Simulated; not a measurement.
**F_O in In2O3 (R-3c), charge −1**

Aim: the structure, spin and electronic states of F_O in In2O3 (R-3c) with charge −1. The model is a cell of 80 host atoms with 1 O taken out and 1 F put in.

Main program and level: unnamed code; plane-wave PAW DFT, r2SCAN; relaxation and single points of a defect supercell at fixed charge in a uniform background.

### Step 1. Set-up

The cell holds 80 atoms: 32 In, 47 O and 1 F. Its edges and angles: a = 11.607 Å, b = 11.607 Å, c = 11.607 Å, α = 56.7°, β = 56.7°, γ = 56.7°. It derives from In2O3 (space group R-3c). Nearest the centre at fractional (0.523, 0.375, 0.727): F55 at 0.00 Å, In74 at 2.13 Å, In53 at 2.13 Å, In12 at 2.26 Å, In11 at 2.26 Å, O6 at 2.83 Å, O37 at 2.83 Å, O38 at 2.95 Å. The cell carries charge −1.

Structure file:

```xyz
80
Lattice="5.5087 3.1804 9.7090 -5.5087 3.1804 9.7090 0.0000 -6.3609 9.7090" Properties=species:S:1:pos:R:3 pbc="T T T"
In    0.0000    0.0000    9.3634
In    0.0000    0.0000   12.4819
In    0.0000    0.0000    5.2001
In    0.0000    0.0000    2.0816
O    -1.9374   -0.1753    6.0681
O     0.8169    1.7655    6.0681
O     1.1205   -1.5902    6.0681
O     1.9374    0.1753    8.4954
O    -1.1205    1.5902    8.4954
O    -0.8169   -1.7655    8.4954
In    0.0000   -3.1804   14.2179
In    0.0000   -3.1804   17.3364
In    0.0000   -3.1804   10.0546
In    0.0000   -3.1804    6.9361
O    -1.9374   -3.3557   10.9226
O     0.8169   -1.4149   10.9226
O     1.1205   -4.7707   10.9226
O     1.9374   -3.0052   13.3499
O    -1.1205   -1.5902   13.3499
O    -0.8169   -4.9460   13.3499
In   -2.7543    1.5902   14.2179
In   -2.7543    1.5902   17.3364
In   -2.7543    1.5902   10.0546
In   -2.7543    1.5902    6.9361
O    -4.6918    1.4149   10.9226
O    -1.9374    3.3557   10.9226
O    -1.6338    0.0000   10.9226
O    -0.8169    1.7655   13.3499
O    -3.8749    3.1804   13.3499
O    -3.5713   -0.1753   13.3499
In   -2.7543   -1.5902   19.0724
In   -2.7543   -1.5902   22.1909
In   -2.7543   -1.5902   14.9091
In   -2.7543   -1.5902   11.7906
O    -4.6918   -1.7655   15.7771
O    -1.9374    0.1753   15.7771
O    -1.6338   -3.1804   15.7771
O    -0.8169   -1.4149   18.2044
O    -3.8749    0.0000   18.2044
O    -3.5713   -3.3557   18.2044
In    2.7543    1.5902   14.2179
In    2.7543    1.5902   17.3364
In    2.7543    1.5902   10.0546
In    2.7543    1.5902    6.9361
O     0.8169    1.4149   10.9226
O     3.5713    3.3557   10.9226
O     3.8749    0.0000   10.9226
O     4.6918    1.7655   13.3499
O     1.6338    3.1804   13.3499
O     1.9374   -0.1753   13.3499
In    2.7543   -1.5902   19.0724
In    2.7543   -1.5902   22.1909
In    2.7543   -1.5902   14.9091
In    2.7543   -1.5902   11.7906
F     0.8169   -1.7655   15.7771
O     3.5713    0.1753   15.7771
O     3.8749   -3.1804   15.7771
O     4.6918   -1.4149   18.2044
O     1.6338    0.0000   18.2044
O     1.9374   -3.3557   18.2044
In    0.0000    3.1804   19.0724
In    0.0000    3.1804   22.1909
In    0.0000    3.1804   14.9091
In    0.0000    3.1804   11.7906
O    -1.9374    3.0052   15.7771
O     0.8169    4.9460   15.7771
O     1.1205    1.5902   15.7771
O     1.9374    3.3557   18.2044
O    -1.1205    4.7707   18.2044
O    -0.8169    1.4149   18.2044
In    0.0000    0.0000   23.9269
In    0.0000    0.0000   27.0454
In    0.0000    0.0000   19.7636
In    0.0000    0.0000   16.6451
O    -1.9374   -0.1753   20.6316
O     0.8169    1.7655   20.6316
O     1.1205   -1.5902   20.6316
O     1.9374    0.1753   23.0589
O    -1.1205    1.5902   23.0589
O    -0.8169   -1.7655   23.0589
```

Known beforehand: the electronic dielectric constant, (5.22, 5.22, 4.98), and the static one, (12.14, 12.14, 15.15), computed on the host (DFPT, PBEsol, on the r2SCAN cell), and a cell off the functional's own equilibrium shifts the ionic part.

The cell's shortest repeat is 11.0 Å.

### Step 2. Relaxation, r2SCAN

Random displacements of about 0.05 Å break the site symmetry at the start, so that the relaxation can reach a distorted minimum if there is one. Forces are taken at one point at (¼, ¼, ¼). The cell holds 1 electron more than the neutral one, with a uniform background that keeps it neutral on the whole.

qm1.relax/input.yaml

```yaml
crystal:
  lattice:
    - [2.75434774, 1.59022343, 4.85449674]
    - [-2.75434774, 1.59022343, 4.85449674]
    - [0.0, -3.1804468, 4.85449676]
  atoms:
    - { symbol: In, position: [0.64293421, 0.64293421, 0.64293421] }
    - { symbol: In, position: [0.85706579, 0.85706579, 0.85706579] }
    - { symbol: In, position: [0.35706579, 0.35706579, 0.35706579] }
    - { symbol: In, position: [0.14293421, 0.14293421, 0.14293421] }
    - { symbol: O, position: [0.04658888, 0.75, 0.45341112] }
    - { symbol: O, position: [0.75, 0.45341112, 0.04658888] }
    - { symbol: O, position: [0.45341112, 0.04658888, 0.75] }
    - { symbol: O, position: [0.95341112, 0.25, 0.54658888] }
    - { symbol: O, position: [0.54658888, 0.95341112, 0.25] }
    - { symbol: O, position: [0.25, 0.54658888, 0.95341112] }
  supercell: [2, 2, 2]
  defects: [{ substitution: { at: 54, symbol: F } }]
total_charge: -1
basis:
  ecutwfc: 500
  xc_grid: 2
hamiltonian:
  xc: r2scan
  pseudopotentials: { kind: paw, paw: { folder: soft_1 } }
kpoints:
  mp_grid: { grid: [1, 1, 1], shift: [0.25, 0.25, 0.25] }
scf:
  occupations: { method: fixed }
  max_iter: 80
output:
  forces: true
  charged_corrections:
    epsilon: [5.22, 5.22, 4.98]
    static_epsilon: [12.14, 12.14, 15.15]
relax:
  f_tol: 0.02
  max_steps: 80
  random_displacement: { amplitude: 0.05, seed: 9543 }
checkpoint:
  write: "../qm1.relax.run"
  compress: false
  write_wavefunctions: true
  write_every: 100000
```

Run with:

```console
> dft run input.yaml --threads 4 --pin off --max-ram 15073MiB --backend cpu --events-out ev --progress --plain --runs-dir out
```

Numbers of over 12 decimals in the logs are rounded to 6 here.

The log of the run:

```text
[... repeated set-up lines and file paths are left out, and long positions are rounded to six places ...]
Engine: dft, aarch64-unknown-linux-gnu
Pseudopotentials: kind: paw
Pseudopotential: In, paw, valence charge 13, recommended cutoff 500 eV (meta_gga), soft_1/In.paw
Pseudopotential: O, paw, valence charge 6, recommended cutoff 500 eV (meta_gga), soft_1/O.paw
Pseudopotential: F, paw, valence charge 7, recommended cutoff 500 eV (meta_gga), soft_1/F.paw
Functional definition: r2SCAN
  parameter k0 = 0.174
  parameter k1 = 0.065
  parameter a1 = 4.9479
  exchange = r2scan_x(k0 = k0, k1 = k1, a1 = a1)
  correlation = r2scan_c
Crystal: 80 atoms, lattice volume = 1020.616 Å³
Basis set: ecut = 500 eV, 25859 PW (Γ), exchange–correlation on 180×180×180 points (8 copies of the dense FFT grid, shifted against one another)
Bands: 433, of which v1, the nominal top of the filled ones, is band 353 counted from 1 (352 counted from 0)
Symmetry: 1 space group operations
k-points: 1
Non-local potential: In, projectors of the file, l = 0: 2, l = 1: 2, l = 2: 2, l = 3: 1
Non-local potential: O, projectors of the file, l = 0: 2, l = 1: 2, l = 2: 1
Non-local potential: F, projectors of the file, l = 0: 2, l = 1: 2, l = 2: 1
PAW form: soft (Blöchl's): semilocal exchange-correlation on the pseudo side does not see the compensation charge
PAW frozen core: In, regenerated for the run's functional (the file was generated under x = pbe(κ = 0.804, μ = 0.219515), c = pbe(β = 0.066725))
PAW frozen core: O, regenerated for the run's functional (the file was generated under x = pbe(κ = 0.804, μ = 0.219515), c = pbe(β = 0.066725))
PAW frozen core: F, regenerated for the run's functional (the file was generated under x = pbe(κ = 0.804, μ = 0.219515), c = pbe(β = 0.066725))
PAW one-centre angular grid: In, 590 points (default); XC on 160 Gauss nodes
PAW one-centre angular grid: O, 302 points (default); XC on 160 Gauss nodes
PAW one-centre angular grid: F, 302 points (default); XC on 160 Gauss nodes
Initial density: superposition of atomic densities (chi_scale 0.1, normalization cell, long waves kept (reshape's long-wave potential 0.31 eV rms))
Initial wavefunctions: pseudopotential atomic-orbital guess
Functional: x = r2scan, c = r2scan; τ floored in thin density (d = 2e-4 eV/Å³)
SCF iter   1: F=—  HF=-207134.292125 eV  |F-HF|=—  |Δ(HF+E_count)|=         —  Δρ=8.73e-2  dr2=7.51e1  dr2_τ=4.45e0  ethr=3.10e-3  ⟨swp⟩=5.0  Hψ=1257  notcnv=0  defer=76
preconditioner: auto → Resta (q_TF=auto, 2.566 Å⁻¹)  ε∞=4.0  [insulator: Δε(μ)=1.651 eV  Ē_g=17.834 eV  n_scr=294 (ndim 8)  ℏωp=30.9 eV  f_vac=0.000  ε∞_Penn≈4.0]
SCF iter   2: F=—  HF=-207123.720658 eV  |F-HF|=—  |Δ(HF+E_count)|=    1.06e1  Δρ=4.45e-2  dr2=1.31e1  dr2_τ=1.12e0  ethr=3.10e-3  ⟨swp⟩=4.0  Hψ=980  notcnv=0  defer=76
SCF iter   3: F=—  HF=-207122.454239 eV  |F-HF|=—  |Δ(HF+E_count)|=    1.27e0  Δρ=1.83e-2  dr2=2.90e0  dr2_τ=1.70e-1  ethr=1.85e-3  ⟨swp⟩=2.0  Hψ=828  notcnv=0  defer=76
SCF iter   4: F=—  HF=-207122.239587 eV  |F-HF|=—  |Δ(HF+E_count)|=   2.15e-1  Δρ=3.76e-3  dr2=1.52e-1  dr2_τ=1.09e-2  ethr=4.10e-4  ⟨swp⟩=3.0  Hψ=622  notcnv=0  defer=78
SCF iter   5: F=—  HF=-207122.266668 eV  |F-HF|=—  |Δ(HF+E_count)|=   2.71e-2  Δρ=1.97e-3  dr2=3.35e-2  dr2_τ=3.61e-3  ethr=2.15e-5  ⟨swp⟩=3.0  Hψ=828  notcnv=0  defer=78
SCF iter   6: F=—  HF=-207122.265311 eV  |F-HF|=—  |Δ(HF+E_count)|=   1.36e-3  Δρ=9.06e-4  dr2=6.54e-3  dr2_τ=7.15e-4  ethr=4.75e-6  ⟨swp⟩=3.0  Hψ=712  notcnv=0  defer=78
SCF iter   7: F=—  HF=-207122.266518 eV  |F-HF|=—  |Δ(HF+E_count)|=   1.21e-3  Δρ=2.37e-4  dr2=5.01e-4  dr2_τ=3.09e-5  ethr=9.26e-7  ⟨swp⟩=2.0  Hψ=712  notcnv=0  defer=78
SCF iter   8: F=—  HF=-207122.266517 eV  |F-HF|=—  |Δ(HF+E_count)|=   7.02e-7  Δρ=1.11e-4  dr2=1.09e-4  dr2_τ=1.21e-5  ethr=7.10e-8  ⟨swp⟩=2.0  Hψ=786  notcnv=0  defer=78
SCF iter   9: F=-207122.266503 eV  HF=-207122.266503 eV  |F-HF|=6.15e-7  |Δ(HF+E_count)|=   1.36e-5  Δρ=2.47e-5  dr2=4.76e-6  dr2_τ=4.03e-7  ethr=1.42e-9  ⟨swp⟩=2.0  Hψ=1450  notcnv=0
SCF 1 converged in 9 iterations: F = -207122.266503 eV  dr2 = 4.76e-6
  greatest PAW one-centre occupation: 0.990 electrons in one spin orbital (limit 2), on the In atom at site 73 (counted from 0), in its partial waves of l = 2
relax step   1: F+E_penalty+E_count = -207122.26650270 eV  Δ(F+E_penalty+E_count) = +0.000e0 eV  max|allowed force component| = 3.157e0 eV/Å  Δτ_max = 0.0000 Å  (9 SCF iters, dr2 threshold 1.00e-5 eV, accepted)
[... the SCF cycles and remarks between the steps are left out from here to the last step ...]
relax step   2: F+E_penalty+E_count = -207123.86045843 eV  Δ(F+E_penalty+E_count) = -1.594e0 eV  max|allowed force component| = 5.462e-1 eV/Å  Δτ_max = 0.1934 Å  (7 SCF iters, dr2 threshold 1.00e-4 eV, accepted)
relax step   3: F+E_penalty+E_count = -207124.16600390 eV  Δ(F+E_penalty+E_count) = -3.055e-1 eV  max|allowed force component| = 6.217e-2 eV/Å  Δτ_max = 0.1078 Å  (7 SCF iters, dr2 threshold 1.86e-5 eV, accepted)
SCF iter   1: F=—  HF=-207124.162732 eV  |F-HF|=—  |Δ(HF+E_count)|=         —  Δρ=9.20e-4  dr2=5.35e-3  dr2_τ=3.80e-2  ethr=7.44e-6  ⟨swp⟩=5.0  Hψ=977  notcnv=0  defer=78
SCF iter   2: F=—  HF=-207124.168123 eV  |F-HF|=—  |Δ(HF+E_count)|=   5.39e-3  Δρ=3.76e-4  dr2=8.03e-4  dr2_τ=8.21e-5  ethr=7.58e-7  ⟨swp⟩=2.0  Hψ=826  notcnv=0  defer=78
SCF iter   3: F=—  HF=-207124.168224 eV  |F-HF|=—  |Δ(HF+E_count)|=   1.01e-4  Δρ=1.28e-4  dr2=1.46e-4  dr2_τ=1.75e-5  ethr=1.14e-7  ⟨swp⟩=2.0  Hψ=710  notcnv=0  defer=76
SCF iter   4: F=—  HF=-207124.168258 eV  |F-HF|=—  |Δ(HF+E_count)|=   3.40e-5  Δρ=6.64e-5  dr2=3.73e-5  dr2_τ=4.69e-6  ethr=2.07e-8  ⟨swp⟩=2.0  Hψ=710  notcnv=0  defer=76
SCF iter   5: F=—  HF=-207124.169800 eV  |F-HF|=—  |Δ(HF+E_count)|=   1.54e-3  Δρ=1.38e-5  dr2=2.31e-6  dr2_τ=1.30e-7  ethr=5.29e-9  ⟨swp⟩=2.0  Hψ=706  notcnv=0  defer=76
SCF iter   6: F=—  HF=-207124.169801 eV  |F-HF|=—  |Δ(HF+E_count)|=   3.70e-7  Δρ=7.52e-6  dr2=4.46e-7  dr2_τ=5.40e-8  ethr=3.28e-10  ⟨swp⟩=2.0  Hψ=710  notcnv=0  defer=76
SCF iter   7: F=—  HF=-207124.169801 eV  |F-HF|=—  |Δ(HF+E_count)|=   2.68e-8  Δρ=3.51e-6  dr2=1.05e-7  dr2_τ=1.18e-8  ethr=1.42e-11  ⟨swp⟩=4.0  Hψ=1288  notcnv=0
SCF iter   8: F=-207124.169801 eV  HF=-207124.169801 eV  |F-HF|=1.54e-9  |Δ(HF+E_count)|=   7.22e-9  Δρ=8.61e-7  dr2=7.02e-9  dr2_τ=2.63e-10  ethr=1.42e-11  ⟨swp⟩=3.0  Hψ=1095  notcnv=0
SCF 4 converged in 8 iterations: F = -207124.169801 eV  dr2 = 7.02e-9
relax step   4: F+E_penalty+E_count = -207124.16980062 eV  Δ(F+E_penalty+E_count) = -3.797e-3 eV  max|allowed force component| = 1.349e-2 eV/Å  Δτ_max = 0.0090 Å  (8 SCF iters, accepted)
NSCF: frozen V_eff on 1 k-points
the band table was solved once a step of the walk had ended and its energy, with any forces and stress, was formed, with the checks that follow a solve (1706 applications of the Hamiltonian). They found nothing against the state; [...]
iter 1 solved again at ethr=1.04e-12 eV; its pass at ethr=3.10e-3 eV (dr2=7.34e-9 eV) is discarded
SCF iter   1: F=—  HF=-207124.169801 eV  |F-HF|=—  |Δ(HF+E_count)|=         —  Δρ=8.59e-7  dr2=6.99e-9  dr2_τ=2.62e-10  ethr=1.04e-12  ⟨swp⟩=2.0  Hψ=1554  notcnv=0
SCF iter   2: F=-207124.169801 eV  HF=-207124.169801 eV  |F-HF|=1.75e-10  |Δ(HF+E_count)|=  2.62e-10  Δρ=4.23e-7  dr2=1.92e-9  dr2_τ=1.05e-10  ethr=1.00e-12  ⟨swp⟩=2.0  Hψ=790  notcnv=0
SCF 5 converged in 2 iterations: F = -207124.169801 eV  dr2 = 1.92e-9
NSCF: frozen V_eff on 1 k-points
the band table was solved once a step of the walk had ended and its energy, with any forces and stress, was formed, with the checks that follow a solve (1187 applications of the Hamiltonian). They found nothing against the state; [...]
SCF converged after 2 iterations
Free energy (F): -207124.169801 eV
Harris-Foulkes:  -207124.169801 eV  (|F-HF|=1.75e-10)
Internal energy: -207124.169801 eV  (E = F + TS)
E sigma→0 (E₀):  -207124.169801 eV
Fermi energy:    10.652783 eV
--- Per-component energies (eV) ---
  E_band       = -226.890645
  E_kinetic    = 15258.430482
  E_local      = -45370.655735  (includes V_loc(G=0)·N_el)
  E_nonlocal   = 13095.466756
  E_hartree    = 17880.516529
  E_xc         = -7589.074717
  E_vxc        = -7886.655829  (∫ρ·V_xc dr)
  E_paw        = -143649.793688  (= ΣΔE_a)
  E_vpaw       = -11593.769212  (= ΣTr[D̂ρ^β])
  E_aug_tail   = 0.009454  (compensation charges beyond the density's cutoff)
  E_vtau       = 509.250451  (kinetic-family band-sum trace: ∫τ·v_τ [+ j·A + Jᵃ·Aᵃ] dr)
  E_ewald      = -56778.433844
  E_core_change = 29.364962  (= ΣΔE_core)
  E_smearing   = -0.000000  (= −TS)
  E_closure    = 0.000000  (closes the sum)
  E_deformation_potential = -17.673512  (in the stress; not in F)
  Σ components = -207124.169801   (vs F -207124.169801, Δ=0.00e0)
--- Forces (eV/Å), atoms counted from 1 ---
  atom   1  In    -0.00227623    -0.00719128    -0.00103034
  atom   2  In     0.00214527    -0.00791439    -0.00098544
  [... 3 atoms left out ...]
  atom   6  O      0.00249211    -0.00253702    -0.00079371
  [... 4 atoms left out ...]
  atom  11  In    -0.00386937     0.00228223     0.00671586
  atom  12  In    -0.00385619     0.00906131    -0.01004595
  [... 5 atoms left out ...]
  atom  18  O     -0.00003531     0.00275732     0.00330486
  [... 18 atoms left out ...]
  atom  37  O      0.00272876     0.00144790    -0.00131748
  atom  38  O      0.00357729     0.00267352    -0.00243378
  [... 14 atoms left out ...]
  atom  53  In    -0.00157784    -0.00262858    -0.00513077
  [... 1 atom left out ...]
  atom  55  F      0.01349283     0.01204330    -0.00411390
  [... 3 atoms left out ...]
  atom  59  O     -0.00348648     0.00218044    -0.00684305
  [... 14 atoms left out ...]
  atom  74  In    -0.00398974    -0.01249605     0.00196329
  [... 6 atoms left out ...]
  max |Σ_I F_I| component: 4.11e-4 eV/Å
--- Charged-cell corrections in eV (Makov–Payne, q = -1.000 e, ε = [12.140, 12.140, 15.150]) ---
  F (periodic)     = -207124.169801  (uncorrected; the corrections below are reported, never added to it)
  E_corr1          = +0.158000  (monopole, q²α_M/2ε̄L, of the cell on which ε is isotropic)
  F Makov-Payne    = -207124.011801  (F + E_corr1; no measured alignment; for a localised charge, not one spread in a band: unchecked)
  no potential alignment in this run, which stands beside a crystal: run the host's input off dft write-host-input, and read the two finished runs by dft place-levels (neither reads a slab, a wire or a sheet, whose cell leaves a vacuum)
--- Band table (eV) ---
  k-point 0: bands = ["-15.8667", "-9.9532", "-9.6855", "-9.6203", [... 425 left out ...] "19.7878", "19.8360", "19.8520", "19.8752"]
--- Relaxed structure (4 steps of the walk, 4 accepted, 0 SCFs on fresh bases) ---
  F+E_penalty+E_count = -207124.16980062 eV   max|allowed force component| = 1.349e-2 eV/Å
  atoms:
    - { symbol: In, position: [0.320498, 0.321958, 0.324375] }
    - { symbol: In, position: [0.430273, 0.428568, 0.428354] }
    [... 3 atoms left out ...]
    - { symbol: O, position: [0.376884, 0.230971, 0.016180] }
    [... 4 atoms left out ...]
    - { symbol: In, position: [0.312821, 0.318279, 0.826125] }
    - { symbol: In, position: [0.423727, 0.432468, 0.937086] }
    [... 5 atoms left out ...]
    - { symbol: O, position: [0.478255, 0.128016, 0.772234] }
    [... 18 atoms left out ...]
    - { symbol: O, position: [0.233618, 0.519858, 0.873017] }
    - { symbol: O, position: [0.477613, 0.622742, 0.771651] }
    [... 14 atoms left out ...]
    - { symbol: In, position: [0.687334, 0.165373, 0.674215] }
    [... 1 atom left out ...]
    - { symbol: F, position: [0.532704, 0.375491, 0.717113] }
    [... 3 atoms left out ...]
    - { symbol: O, position: [0.771893, 0.478958, 0.623368] }
    [... 14 atoms left out ...]
    - { symbol: In, position: [0.575724, 0.585409, 0.562473] }
    [... 6 atoms left out ...]
```

It took 3.3 min on 4 threads of Arm Neoverse V2, shared host; peak memory 3.7 GiB.

Step by step:

```
step  energy less that of the first step (eV)  largest force component (eV/Å)
   1                                   0.0000                          3.1571
   2                                  -1.5940                          0.5462
   3                                  -1.8995                          0.0622
   4                                  -1.9033                          0.0135
```

The atoms that moved most (Å, from the sites as typed, ahead of the random displacement, the mean shift of all atoms taken out):

```
atom      dx      dy      dz  length
In74  -0.053   0.109   0.087   0.150
In53   0.121   0.008  -0.087   0.149
In12  -0.048  -0.063   0.072   0.107
In11  -0.030  -0.073  -0.072   0.107
 F55   0.049   0.087   0.001   0.100
 O79   0.042  -0.036  -0.057   0.079
 O70  -0.051   0.018   0.057   0.079
  O6  -0.013   0.059  -0.012   0.062
```

The largest force component ends at 0.0135 eV/Å, within the tolerance of 0.02 eV/Å. The energy fell by 1.90 eV, counted from the randomly displaced start.

Neighbours of F55 at the end:

```csv
atom,distance (Å)
In74,2.226
In53,2.227
In12,2.438
In11,2.438
O37,2.858
O6,2.858
O38,2.929
O18,2.931
```

[end of part 1 of 2]

[Logs are printed without paths, hosts, clocks, repeated set-up lines and the standing remarks that a program may print on its own settings, such as how far it seeks lower states.]

[Hosts, paths, dates, database ids (printed as entryN), source tags and the programs' standing remarks are cut or masked in the printed files.]

[A defect's name tells the site on which it was built; relaxed atoms can leave that site.]

[For some hosts the program warned that the k-mesh of the response run may be too coarse for force constants and the static dielectric constant; such warnings are not shown here.]
